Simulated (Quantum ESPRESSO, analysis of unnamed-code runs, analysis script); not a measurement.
# N_i in AlN (P6_3mc): levels at two cutoffs (Quantum ESPRESSO)

Aim: the levels and formation energies of N_i in AlN (P6_3mc), first at a low plane-wave cutoff, which gives cheap structures, then at a higher one. The model is a cell of 72 host atoms with 1 N put in.

Program: Quantum ESPRESSO 7.5. Level of theory: two cutoffs on one cell. Results are calculated unless marked as measured.

## 1. The structure

The cell holds 73 atoms: 36 Al and 37 N. Cell: a = 9.345 Å, b = 9.345 Å, c = 9.978 Å, α = 90.0°, β = 90.0°, γ = 120.0°. It derives from AlN (space group P6_3mc). Nearest the centre at fractional (0.768, 0.717, 0.095): N73 at 0.00 Å, N71 at 1.83 Å, Al65 at 1.83 Å, Al62 at 1.83 Å, N60 at 1.83 Å, Al70 at 1.83 Å, N68 at 1.83 Å, N39 at 2.79 Å.

Coordinates:

```
CELL_PARAMETERS angstrom
9.34497 0.00000 0.00000
-4.67248 8.09298 0.00000
0.00000 0.00000 9.97783
ATOMIC_POSITIONS crystal
Al 0.22222 0.11111 0.24956
Al 0.11111 0.22222 0.49956
N 0.22222 0.11111 0.44044
N 0.11111 0.22222 0.19044
Al 0.22222 0.11111 0.74956
Al 0.11111 0.22222 0.99956
N 0.22222 0.11111 0.94044
N 0.11111 0.22222 0.69044
Al 0.22222 0.44444 0.24956
Al 0.11111 0.55556 0.49956
N 0.22222 0.44444 0.44044
N 0.11111 0.55556 0.19044
Al 0.22222 0.44444 0.74956
Al 0.11111 0.55556 0.99956
N 0.22222 0.44444 0.94044
N 0.11111 0.55556 0.69044
Al 0.22222 0.77778 0.24956
Al 0.11111 0.88889 0.49956
N 0.22222 0.77778 0.44044
N 0.11111 0.88889 0.19044
Al 0.22222 0.77778 0.74956
Al 0.11111 0.88889 0.99956
N 0.22222 0.77778 0.94044
N 0.11111 0.88889 0.69044
Al 0.55556 0.11111 0.24956
Al 0.44444 0.22222 0.49956
N 0.55556 0.11111 0.44044
N 0.44444 0.22222 0.19044
Al 0.55556 0.11111 0.74956
Al 0.44444 0.22222 0.99956
N 0.55556 0.11111 0.94044
N 0.44444 0.22222 0.69044
Al 0.55556 0.44444 0.24956
Al 0.44444 0.55556 0.49956
N 0.55556 0.44444 0.44044
N 0.44444 0.55556 0.19044
Al 0.55556 0.44444 0.74956
Al 0.44444 0.55556 0.99956
N 0.55556 0.44444 0.94044
N 0.44444 0.55556 0.69044
Al 0.55556 0.77778 0.24956
Al 0.44444 0.88889 0.49956
N 0.55556 0.77778 0.44044
N 0.44444 0.88889 0.19044
Al 0.55556 0.77778 0.74956
Al 0.44444 0.88889 0.99956
N 0.55556 0.77778 0.94044
N 0.44444 0.88889 0.69044
Al 0.88889 0.11111 0.24956
Al 0.77778 0.22222 0.49956
N 0.88889 0.11111 0.44044
N 0.77778 0.22222 0.19044
Al 0.88889 0.11111 0.74956
Al 0.77778 0.22222 0.99956
N 0.88889 0.11111 0.94044
N 0.77778 0.22222 0.69044
Al 0.88889 0.44444 0.24956
Al 0.77778 0.55556 0.49956
N 0.88889 0.44444 0.44044
N 0.77778 0.55556 0.19044
Al 0.88889 0.44444 0.74956
Al 0.77778 0.55556 0.99956
N 0.88889 0.44444 0.94044
N 0.77778 0.55556 0.69044
Al 0.88889 0.77778 0.24956
Al 0.77778 0.88889 0.49956
N 0.88889 0.77778 0.44044
N 0.77778 0.88889 0.19044
Al 0.88889 0.77778 0.74956
Al 0.77778 0.88889 0.99956
N 0.88889 0.77778 0.94044
N 0.77778 0.88889 0.69044
N 0.76830 0.71749 0.09500
```

The host's dielectric constants go in as inputs: (4.51, 4.51, 4.73) along x, y and z for the electrons alone, (8.19, 8.19, 9.69) along x, y and z with the ions, from a response run on this crystal (DFPT, PBEsol, ph.x of Quantum ESPRESSO) at that run's own cell.

The cell's shortest repeat is 9.3 Å.

## 2. The charge states at 27 Ry

Each charge needs its own total energy at its own relaxed structure. The first state starts from small random displacements of the atoms near the defect, and the others from the structure of a charge already relaxed. A uniform background keeps charged cells neutral.

Method: Quantum ESPRESSO plane-wave DFT, PBEsol, GBRV 1.5 PBEsol potentials. One state in full; the table below says how the others differ.

Input file pw.in:

```
&CONTROL
  calculation = 'relax'
  prefix = 'pwscf'
  outdir = './tmp'
  pseudo_dir = './pseudo'
  tprnfor = .true.
  disk_io = 'low'
  nstep = 70
  forc_conv_thr = 0.0019
  etot_conv_thr = 0.0001
/
&SYSTEM
  ibrav = 0
  nat = 73
  ntyp = 2
  ecutwfc = 27
  ecutrho = 216
  nbnd = 152
  occupations = 'fixed'
  tot_charge = -3
  nosym = .true.
/
&ELECTRONS
  conv_thr = 7d-08
  electron_maxstep = 100
  mixing_beta = 0.5
/
&IONS
  ion_dynamics = 'bfgs'
/
ATOMIC_SPECIES
Al    26.9815 al_pbesol_v1.uspp.F.UPF
N     14.0070 n_pbesol_v1.2.uspp.F.UPF
CELL_PARAMETERS angstrom
   9.3449669904   -0.0000000009    0.0000000000
  -4.6724836455    8.0929788936    0.0000000000
   0.0000000000    0.0000000000    9.9778323648
ATOMIC_POSITIONS crystal
Al     0.2222222233    0.1111111100    0.2495607640
Al     0.1111111100    0.2222222233    0.4995607640
[... 30 atom lines left out ...]
Al     0.5575339564    0.4407740257    0.2514292171
[... 2 atom lines left out ...]
N      0.4454331587    0.5536512422    0.1860322879
[... 1 atom line left out ...]
Al     0.4447227073    0.5582251337    1.0039702563
N      0.5600228712    0.4429862171    0.9406011575
[... 7 atom lines left out ...]
N      0.5526550472    0.7738330718    0.9366817727
[... 12 atom lines left out ...]
N      0.7822140685    0.5552060944    0.1879131890
[... 1 atom line left out ...]
Al     0.7751656340    0.5543916434    1.0040999929
[... 2 atom lines left out ...]
Al     0.8949958244    0.7816061770    0.2493390087
[... 2 atom lines left out ...]
N      0.7763248066    0.8845055895    0.1939022676
[... 1 atom line left out ...]
Al     0.7751373879    0.8827754938    0.9989508797
N      0.8833740324    0.7773798655    0.9409075266
[... 1 atom line left out ...]
N      0.7645576960    0.7196344364    0.0962978399
K_POINTS crystal
1
0.25 0.25 0.25 1.0
```

Input file pp_potential.in:

```
&INPUTPP
  prefix = 'pwscf'
  outdir = './tmp'
  filplot = 'potential.dat'
  plot_num = 11
/
&PLOT
  nfile = 1
  filepp(1) = 'potential.dat'
  iflag = 3
  output_format = 6
  fileout = 'potential.cube'
/
```

On the command line:

```console
OMP_NUM_THREADS=1 mpirun -n 4 pw.x -in pw.in > pw.out
OMP_NUM_THREADS=1 mpirun -n 4 pp.x -in pp_potential.in > pp_potential.out
```

The program printed:

```text
[shortened: banners, details of potentials and solvers, and blank lines are left out]
     one sub-group per band group will be used
     scalapack distributed-memory algorithm (size of sub-group:  2*  2 procs)
     bravais-lattice index     =            0
     lattice parameter (alat)  =      17.6594  a.u.
     unit-cell volume          =    5092.3587 (a.u.)^3
     number of atoms/cell      =           73
     number of atomic types    =            2
     number of electrons       =       296.00
     number of Kohn-Sham states=          152
     kinetic-energy cutoff     =      27.0000  Ry
     charge density cutoff     =     216.0000  Ry
     scf convergence threshold =      7.0E-08
     mixing beta               =       0.5000
     number of iterations used =            8  plain     mixing
     energy convergence thresh.=      1.0E-04
     force convergence thresh. =      1.9E-03
     Exchange-correlation= SLA  PW   PSX  PSC
                           (   1   4  10   8   0   0   0)
[...]
total energy              =    -987.94696039 Ry
     estimated scf accuracy    <          1.4E-09 Ry
     iteration #  7     ecut=    27.00 Ry     beta= 0.50
[...]
k = 0.2500 0.4330 0.2341 ( 12071 PWs)   bands (ev):
    -7.9634  -7.6622  -7.6222  -7.4520  -7.1950  -7.1693  -6.8063  -6.7250
[...]
highest occupied, lowest unoccupied level (ev):     8.8836   11.9157
!    total energy              =    -987.94696039 Ry
     estimated scf accuracy    <          2.4E-10 Ry
[...]
convergence has been achieved in   7 iterations
     Forces acting on atoms (cartesian axes, Ry/au):
     atom    1 type  1   force =     0.00002391    0.00019546   -0.00040848
[...]
Total force =     0.005244     Total SCF correction =     0.000022
[...]
bfgs converged in  21 scf cycles and  20 bfgs steps
[...]
End of BFGS Geometry Optimization
     Final energy             =    -987.9469603928 Ry
[...]
ATOMIC_POSITIONS (crystal)
Al               0.2224185552        0.1119716706        0.2461680458
[...]
JOB DONE.
```

Run time: 10 min. Hardware: 4 MPI ranks of Arm Neoverse V1, shared host; peak memory 1 GiB.

The runs, on 4 MPI ranks of Arm Neoverse V1, shared host:

```
charge  moment held (μB)                k-points   occupations        outcome  force calls  largest force component (eV/Å)     time
    −3           no spin  one point at (¼, ¼, ¼)         fixed      converged           21                           0.030   10 min
    −1           no spin  one point at (¼, ¼, ¼)         fixed  not converged            -                               -  3.8 min
    −1           no spin  one point at (¼, ¼, ¼)  0.01 eV wide      converged           36                           0.029   16 min
    +1           no spin  one point at (¼, ¼, ¼)         fixed  not converged            -                               -  3.5 min
    +1           no spin  one point at (¼, ¼, ¼)  0.01 eV wide      converged           13                           0.030  6.3 min
    −2                 1  one point at (¼, ¼, ¼)         fixed      converged           13                           0.046   12 min
     0                 1  one point at (¼, ¼, ¼)         fixed      converged           10                           0.039  8.6 min
```

## 3. The charge states at 40 Ry

Each charge needs its own total energy at its own relaxed structure. These runs start from structures relaxed at a lower cutoff in the same cell. A uniform background keeps charged cells neutral.

Method: Quantum ESPRESSO plane-wave DFT, PBEsol, GBRV 1.5 PBEsol potentials. One state in full; the table below says how the others differ.

Input file pw.in:

```
&CONTROL
  calculation = 'relax'
  prefix = 'pwscf'
  outdir = './tmp'
  pseudo_dir = './pseudo'
  tprnfor = .true.
  disk_io = 'low'
  nstep = 70
  forc_conv_thr = 0.00097
  etot_conv_thr = 0.0001
/
&SYSTEM
  ibrav = 0
  nat = 73
  ntyp = 2
  ecutwfc = 40
  ecutrho = 324
  nbnd = 152
  occupations = 'fixed'
  tot_charge = -3
  nosym = .true.
/
&ELECTRONS
  conv_thr = 7d-08
  electron_maxstep = 100
  mixing_beta = 0.5
/
&IONS
  ion_dynamics = 'bfgs'
/
ATOMIC_SPECIES
Al    26.9815 al_pbesol_v1.uspp.F.UPF
N     14.0070 n_pbesol_v1.2.uspp.F.UPF
CELL_PARAMETERS angstrom
   9.3449669907   -0.0000000009    0.0000000000
  -4.6724836458    8.0929788935    0.0000000000
   0.0000000000    0.0000000000    9.9778323650
ATOMIC_POSITIONS crystal
Al     0.2224185552    0.1119716706    0.2461680458
Al     0.1127792966    0.2222236078    0.5062829802
[... 17 atom lines left out ...]
N      0.1088478525    0.8871254034    0.1886940312
[... 12 atom lines left out ...]
Al     0.5670385604    0.4651038154    0.2365830749
[... 4 atom lines left out ...]
Al     0.4643591381    0.5653542472    1.0132520631
[... 2 atom lines left out ...]
Al     0.5665501722    0.7685016801    0.2369551187
[... 5 atom lines left out ...]
N      0.5521980836    0.7836855785    0.9293823357
[... 12 atom lines left out ...]
N      0.7957020486    0.5386734009    0.2070712804
[... 1 atom line left out ...]
Al     0.7706462448    0.5649662537    1.0128244730
[... 2 atom lines left out ...]
Al     0.8690319030    0.7675309721    0.2366781009
[... 2 atom lines left out ...]
N      0.7950622580    0.9225446573    0.2084084022
[... 1 atom line left out ...]
Al     0.7704996069    0.8717020894    1.0130767784
N      0.9005079126    0.7839642488    0.9288786808
[... 1 atom line left out ...]
N      0.6687860039    0.6671560640    0.1099121215
K_POINTS crystal
1
0.25 0.25 0.25 1.0
```

pp_potential.in is that of step 2.

The program printed:

```text
[shortened: banners, details of potentials and solvers, and blank lines are left out]
[banner, memory and clock lines left out]
     one sub-group per band group will be used
     bravais-lattice index     =            0
     lattice parameter (alat)  =      17.6594  a.u.
     unit-cell volume          =    5092.3587 (a.u.)^3
     number of atoms/cell      =           73
     number of atomic types    =            2
     number of electrons       =       296.00
     number of Kohn-Sham states=          152
     kinetic-energy cutoff     =      40.0000  Ry
     charge density cutoff     =     324.0000  Ry
     scf convergence threshold =      7.0E-08
     mixing beta               =       0.5000
     number of iterations used =            8  plain     mixing
     energy convergence thresh.=      1.0E-04
     force convergence thresh. =      9.7E-04
     Exchange-correlation= SLA  PW   PSX  PSC
                           (   1   4  10   8   0   0   0)
     nstep                     =           70
[...]
iteration #  2     ecut=    40.00 Ry     beta= 0.50
[...]
total energy              =    -988.62470297 Ry
     estimated scf accuracy    <       0.00000008 Ry
     iteration #  4     ecut=    40.00 Ry     beta= 0.50
[...]
k = 0.2500 0.4330 0.2341 ( 21770 PWs)   bands (ev):
    -7.9366  -7.6343  -7.5951  -7.4238  -7.1661  -7.1398  -6.7749  -6.6935
[...]
highest occupied, lowest unoccupied level (ev):     8.8746   11.9166
!    total energy              =    -988.62470298 Ry
     estimated scf accuracy    <       0.00000001 Ry
[...]
convergence has been achieved in   4 iterations
     Forces acting on atoms (cartesian axes, Ry/au):
     atom    1 type  1   force =     0.00005905    0.00022705   -0.00030179
[...]
Total force =     0.004064     Total SCF correction =     0.000157
[...]
bfgs converged in   2 scf cycles and   1 bfgs steps
[...]
End of BFGS Geometry Optimization
     Final energy             =    -988.6247029803 Ry
[...]
ATOMIC_POSITIONS (crystal)
Al               0.2224254516        0.1119841861        0.2461434596
```

It took 95 s on 4 MPI ranks; peak memory 1.3 GiB.

The runs, on 4 MPI ranks of Arm Neoverse V1, shared host:

```
charge  moment held (μB)                k-points   occupations    outcome  force calls  largest force component (eV/Å)     time
    −3           no spin  one point at (¼, ¼, ¼)         fixed  converged            2                           0.021     95 s
    −1           no spin  one point at (¼, ¼, ¼)  0.01 eV wide  converged            7                           0.022  4.9 min
    +1           no spin  one point at (¼, ¼, ¼)  0.01 eV wide  converged           10                           0.021  7.5 min
    −2                 1  one point at (¼, ¼, ¼)         fixed  converged            3                           0.018  4.6 min
     0                 1  one point at (¼, ¼, ¼)         fixed  converged            6                           0.023  7.9 min
```

## 4. Corrections

A charged cell interacts with its periodic copies and the background. The energy of a point charge, screened by the host's static dielectric constant, removes the leading part. The potential at far atoms (Gaussian weight of 0.7 Å), less the host's and less the model's, gives a shift, which enters times the charge. Each cutoff has its own host run, band edges and elemental references.

The cutoff of 27 Ry, by state, in eV:

```
charge  moment (μB)  energy over the host, electrons at the valence top  point-charge term  shift at far sites  its spread  correction
    −3            0                                            -259.884              2.348               0.159       0.086       1.872
    −1            0                                            -266.419              0.261               0.085       0.073       0.175
    +1            0                                            -269.385              0.261               0.024       0.094       0.285
    −2            1                                            -262.067              1.044               0.135       0.070       0.775
     0            1                                            -268.231              0.000               0.058       0.073       0.000
```

The cutoff of 40 Ry, by state, in eV:

```
charge  moment (μB)  energy over the host, electrons at the valence top  point-charge term  shift at far sites  its spread  correction
    −3            0                                            -260.074              2.348               0.159       0.086       1.872
    −1            0                                            -266.653              0.261               0.087       0.073       0.174
    +1            0                                            -269.625              0.261               0.024       0.094       0.285
    −2            1                                            -262.270              1.044               0.133       0.070       0.777
     0            1                                            -268.457              0.000               0.061       0.075       0.000
```

## 5. Side by side

Gap and levels in eV, each from its own valence top; in brackets without the correction:

```
cutoff    gap         (+1/0)         (0/−1)        (−1/−2)        (−2/−3)
 27 Ry  4.038  0.869 (1.154)  1.988 (1.812)  4.951 (4.352)  3.281 (2.183)
 40 Ry  4.075  0.883 (1.168)  1.978 (1.804)  4.986 (4.383)  3.291 (2.197)
```

Formation energies in eV, Fermi level at the valence top, the exchanged atoms taken from or given to their elements:

```
charge   27 Ry   40 Ry  difference
    +1   3.935   3.962       0.027
     0   4.804   4.844       0.040
    −1   6.791   6.823       0.032
    −2  11.742  11.809       0.067
    −3  15.023  15.100       0.077
```

## 6. Results

| Item | Value |
| --- | --- |
| difference in the gap | 0.037 eV |
| largest difference in a level | 0.035 eV |
| largest difference in a formation energy | 0.077 eV |

What this shows: The corrected levels differ by at most 0.035 eV, at (−1/−2), the gaps by 0.037 eV and the formation energies by 0.077 eV. The cutoff of 27 Ry gives (+1/0) at 0.87 and (0/−1) at 1.99 eV above the valence top, in a gap of 4.04 eV (charges −3 to +1 were run). The cutoff of 40 Ry gives (+1/0) at 0.88 and (0/−1) at 1.98 eV above the valence top, in a gap of 4.08 eV (charges −3 to +1 were run). From the first structures the second relaxations gained at most 0.003 eV. The remarks that follow take the numbers of the cutoff of 40 Ry. Of the steps between neighbouring charges, (−1/−2) (4.99 eV) lies outside the gap. Where such a step puts a carrier into a host band, it costs more at these k-points than at the band edge (no band-filling term is applied), and its value means little; where the carrier stays bound, the too small gap or a large relaxation puts the step outside. The step into charge −2 lies higher than the step out of it, so by these energies that charge is never the lowest (negative-U order). At this k-point the host supercell misses the unit cell's energy on a dense mesh by 0.016 eV an atom, so the levels may move on a mesh. The largest move off an ideal site is 0.8 Å at charge −2 and 1.1 Å at 0; each charge was relaxed from one start, so a lower structure may have been missed. At charge +1 filled and empty levels lie within 0.3 eV and only the state without spin was run, so a spin-aligned state could be lower. The added atom ends up to 1.1 Å from its starting site, where the model charge stands; other sites weren't tried, so a charge may sit in a place that isn't its lowest. The potential shift scatters over the far sites; times the charge that is up to 0.26 eV, a measure of how far the corrections hold. The elemental reference is the N2 molecule, taken at 0 K, with no correction of the binding and no zero-point energy. Core time for the states listed: 4 h with the cutoff of 27 Ry, the first from displaced ideal sites and the others chained to it, 1.8 h with the cutoff of 40 Ry from relaxed ones, on shared hosts. Two cutoffs alone don't show that the higher one is converged. Limits: one k-point off the zone centre stands for the whole zone; PBEsol makes the gap too small and tends to spread out bound carriers.

[Logs are printed without paths, hosts, clocks, repeated set-up lines and the standing remarks that a program may print on its own settings, such as how far it seeks lower states.]

[Hosts, paths, dates, database ids (printed as entryN), source tags and the programs' standing remarks are cut or masked in the printed files.]

[Where a table of states has a column of steps, it counts the stored structures, which are thinned; the runs took as many ionic steps or more.]

[For some hosts the program warned that the k-mesh of the response run may be too coarse for force constants and the static dielectric constant; such warnings are not shown here.]
